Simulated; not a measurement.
# The gap of SrHfO3 (Pm-3m): a ladder of methods and an error budget, part 3 of 3

Wanted: the gap of SrHfO3 (Pm-3m) by functionals, hybrids and G0W0, carried to the basis limit, with what remains uncertain.

Density functionals, hybrids, G0W0, plane waves, PAW. Known limits of the many-body steps: not at the basis limit; no spin-orbit coupling; coarse k mesh.

So far. Step 10 (G0W0@HSE06, 4×4×4 mesh, 256 empty bands, screening to …): Against the run with 4×4×4 mesh, 256 empty bands, screening to 138 eV on LDA, the gap moves by +0.60 eV, while the start moved by +1.73 eV. Step 11 (G0W0@LDA, 4×4×4 mesh, 256 empty bands, screening to 138 …): Against the run with 4×4×4 mesh, 256 empty bands, screening to 138 eV, the gap moves by −0.02 eV.

In doubt: masses and optical values from hybrid runs of this build are listed as unsure (steps 10, 13), which bears on the screening that GW takes from such a start.

## Step 12: G0W0@LDA, 4×4×4 mesh, 256 empty bands, screening to 138 eV, hard PAW files

Level of this step: G0W0 on LDA, plane waves, PAW.

Other atomic data (hard PAW) test the pseudisation: the cutoff goes from 420 to 930 eV, with the same valence electrons.

input.yaml reads:

```yaml
crystal:
  lattice:
    - [4.1138, 0.0, 0.0]
    - [0.0, 4.1138, 0.0]
    - [0.0, 0.0, 4.1138]
  atoms:
    - { symbol: Sr, position: [0.5, 0.5, 0.5] }
    - { symbol: Hf, position: [0.0, 0.0, 0.0] }
    - { symbol: O, position: [0.5, 0.0, 0.0] }
    - { symbol: O, position: [0.0, 0.5, 0.0] }
    - { symbol: O, position: [0.0, 0.0, 0.5] }
kpoints:
  mp_grid: { grid: [4, 4, 4] }
hamiltonian:
  xc: lda
  pseudopotentials: { kind: paw, source: dft }
scf:
  occupations: { method: fixed }
gw:
  n_empty_bands: 256
  ecut_chi: 138
  qp_bands: [v2, c2]
  qp_kpoints: band_edges
  screening: { model: contour_deformation }
```

On the command line:

```bash
$ dft run input.yaml --threads 3 --pin off --max-ram 92160MiB --backend cuda --events-out ev --progress --plain --runs-dir out --devices 1 --max-vram 13GiB
```

Numbers of over 12 decimals in the logs are rounded to 6 here.

Log:

```text
GPUs: using 1 of 1 available (devices: 1).
[...]
GPU FFT provider: cuFFT
GPU libraries: cuBLAS 13.8.2, cuFFT 12.4.0, cuSOLVER 12.3.4
Crystal: 5 atoms, lattice volume = 69.619 Å³
Basis set: ecut = 930 eV, 4457 PW (Γ)
Bands: 33, of which v1, the nominal top of the filled ones, is band 27 counted from 1 (26 counted from 0)
Symmetry: 48 space group operations
[...]
k-points: 10 of 64
[...]
1    29     15.0690   -11.3763    -4.5801   -17.2503  0.8088    16.3806    16.3628  root
[...]
9    26     10.1201   -25.6370     4.3173   -20.7379  0.7535     9.5341     9.5382  root
     9    27     10.1201   -25.6370     4.3173   -20.7379  0.7535     9.5341     9.5382  root
     9    28     16.2831    -7.6182    -4.6097   -13.5295  0.8292    17.6020    17.5846  root
     9    29     16.2831    -7.6182    -4.6097   -13.5295  0.8292    17.6020    17.5846  root
[key lines of the parts left out:]
SCF converged after 9 iterations
Free energy (F): -20612.104316 eV
Fermi energy:    10.120106 eV
```

The job ended after 30 s (1 × NVIDIA H100 80GB HBM3 (shared by 6 runs) with 3 threads of AMD EPYC 7R13 (Zen 3), shared host; peak memory 1.4 GiB).

Numbers from this step:

| Item | Value |
| --- | --- |
| bands summed | 283 |
| RPA ε∞ on this mesh (eigenvalues) | 4.446, 4.446, 4.446 |
| plane waves in the screening matrix | 251 |
| G0W0 gap on the mesh | 5.429 eV |
| k of the valence top | -0.5, -0.5, -0.5 |
| k of the conduction bottom | 0, 0, 0 |
| starting gap on the mesh | 3.633 eV |
| least direct G0W0 gap on the computed points | 5.688 eV |

Against the run with 4×4×4 mesh, 256 empty bands, screening to 138 eV, the gap moves by +0.011 eV.

## Step 13: G0W0@PBE0, 4×4×4 mesh, 256 empty bands, screening to 138 eV

This step: G0W0 on PBE0, plane waves, PAW.

input.yaml: that of step 12 with these lines changed.

```diff
@@ -14,4 +14,4 @@
 hamiltonian:
-  xc: lda
-  pseudopotentials: { kind: paw, source: dft }
+  xc: pbe0
+  pseudopotentials: { kind: paw, paw: { folder: "./paw" } }
 scf:
```

Log:

```text
GPUs: using 1 of 1 available (devices: 1).
[...]
GPU FFT provider: cuFFT
GPU libraries: cuBLAS 13.8.2, cuFFT 12.4.0, cuSOLVER 12.3.4
Crystal: 5 atoms, lattice volume = 69.619 Å³
Basis set: ecut = 420 eV, 1357 PW (Γ)
Bands: 33, of which v1, the nominal top of the filled ones, is band 27 counted from 1 (26 counted from 0)
Symmetry: 48 space group operations
[...]
k-points: 10 of 64
[...]
1    28     15.3785    -9.6561    -4.1604   -14.1492  0.8592    15.7118    15.7112  root
     1    29     16.4732   -10.7132    -4.1223   -15.2639  0.8499    16.9027    16.9016  root
[...]
9    26      8.9860   -25.7479     3.8430   -22.1129  0.8015     9.1937     9.1941  root
     9    27      8.9860   -25.7479     3.8430   -22.1129  0.8015     9.1937     9.1941  root
     9    28     17.6422    -7.3443    -4.0911   -11.8589  0.8648    18.0666    18.0657  root
     9    29     17.6422    -7.3443    -4.0911   -11.8589  0.8648    18.0666    18.0657  root
[key lines of the parts left out:]
Free energy (F): -20978.092387 eV
Fermi energy:    8.986028 eV
```

Elapsed: 44 s, on 1 × NVIDIA H100 80GB HBM3 (shared by 6 runs) with 3 threads; peak memory 1.4 GiB.

This step gave:

```
bands summed                                 : 283
RPA ε∞ on this mesh (eigenvalues)            : 3.282, 3.282, 3.282
plane waves in the screening matrix          : 251
G0W0 gap on the mesh                         : 6.238 eV
k of the valence top                         : -0.5, -0.5, -0.5
k of the conduction bottom                   : 0, 0, 0
starting gap on the mesh                     : 6.124 eV
least direct G0W0 gap on the computed points : 6.532 eV
```

Against the run with 4×4×4 mesh, 256 empty bands, screening to 138 eV on HSE06, the gap moves by +0.22 eV, while the start moved by +0.76 eV.

## Step 14: The ladder

Times are wall times on 1 × NVIDIA H100 80GB HBM3 (shared by 6 runs) with 3 threads of AMD EPYC 7R13 (Zen 3), shared host, good to a factor of about two. G0W0 rows are gaps on the mesh, lowered by the amount that the mesh misses the start's edges, a rough step that assumes the same correction there.

```csv
level,gap (eV),least direct gap (eV),time
LDA,3.64,3.83,3.7 s
LDA+SOC,3.56,3.65,14 s
HSE06,5.37,5.65,28 s
PBE0,6.12,6.40,26 s
G0W0@LDA (90 empty bands),5.39,-,20 s
G0W0@LDA (256 empty bands),5.42,-,21 s
G0W0@LDA (551 empty bands),5.52,-,14 s
G0W0@HSE06 (256 empty bands),6.02,-,36 s
"G0W0@LDA (256 empty bands, plasmon pole)",5.40,-,24 s
"G0W0@LDA (256 empty bands, hard PAW)",5.43,-,30 s
G0W0@PBE0 (256 empty bands),6.24,-,44 s
```

## Step 15: Adding up the best estimate

```csv
term,eV,running total (eV)
"G0W0 on the mesh, top rung",5.518,5.518
"to the limit, by a line in one over the bands through the two top rungs",+0.095,5.613
"spin-orbit change, from LDA",−0.083,5.530
```

Changes that are not added in, each against a run with equal bands and cutoff:

```csv
change,eV
start HSE06,+0.60
plasmon pole in place of full frequency,−0.02
hard PAW files,+0.01
start PBE0,+0.82
```

## Step 16: Summary of results

```
LDA gap                                        : 3.64 eV, indirect
HSE06                                          : 5.37 eV
PBE0                                           : 6.12 eV
G0W0, top rung on the mesh                     : 5.52 eV
best estimate, G0W0@LDA with spin-orbit change : 5.53 eV
GW settings of the top rung                    : 4×4×4 mesh, 551 empty bands, screening to 230 eV
known limits                                   : one-shot GW, static lattice; one k mesh, untested; coarse k mesh
```

In words: The best estimate for G0W0@LDA is 5.53 eV, indirect by LDA+SOC, against 3.56 eV at the start (both with spin-orbit coupling). The pair of rungs below gives a limit −0.18 eV away. Of the changes left open the largest, +0.82 eV, comes from starting at PBE0. Among the functionals HSE06 comes nearest: −0.25 eV from the estimate without its spin-orbit term (5.61 eV). That ranking leans on the start chosen for G0W0. The RPA ε∞ on the GW mesh averages 4.4 against 4.5 from perturbation theory, which takes a denser mesh of its own and holds the xc response as well. All runs took 5 min, 64 % of it in G0W0. The 4×4×4 mesh is coarse for this cell (its supercell is 16 Å along the shortest edge). The RPA ε∞ on it, from the LDA start, is 4.42; such meshes misread the long-range screening, most where the gap is narrow. This is the ideal cubic cell; many perovskites, halides above all, are cubic only on average, and local tilts or off-centring can widen the gap.

[Paths, hosts, dates, memory and timing lines, banners, echoed tables and standing remarks are left out of the program output.]

[Logs are printed without paths, hosts, clocks, repeated set-up lines and the standing remarks that a program may print on its own settings, such as how far it seeks lower states.]

[Runs of the session that timed out or met a known fault of the program may be left out.]

[Cells called generated may have been cut or substituted from an entry of the Crystallography Open Database or the Materials Project.]

[Hosts, paths, dates, database ids (printed as entryN), source tags and the programs' standing remarks are cut or masked in the printed files.]
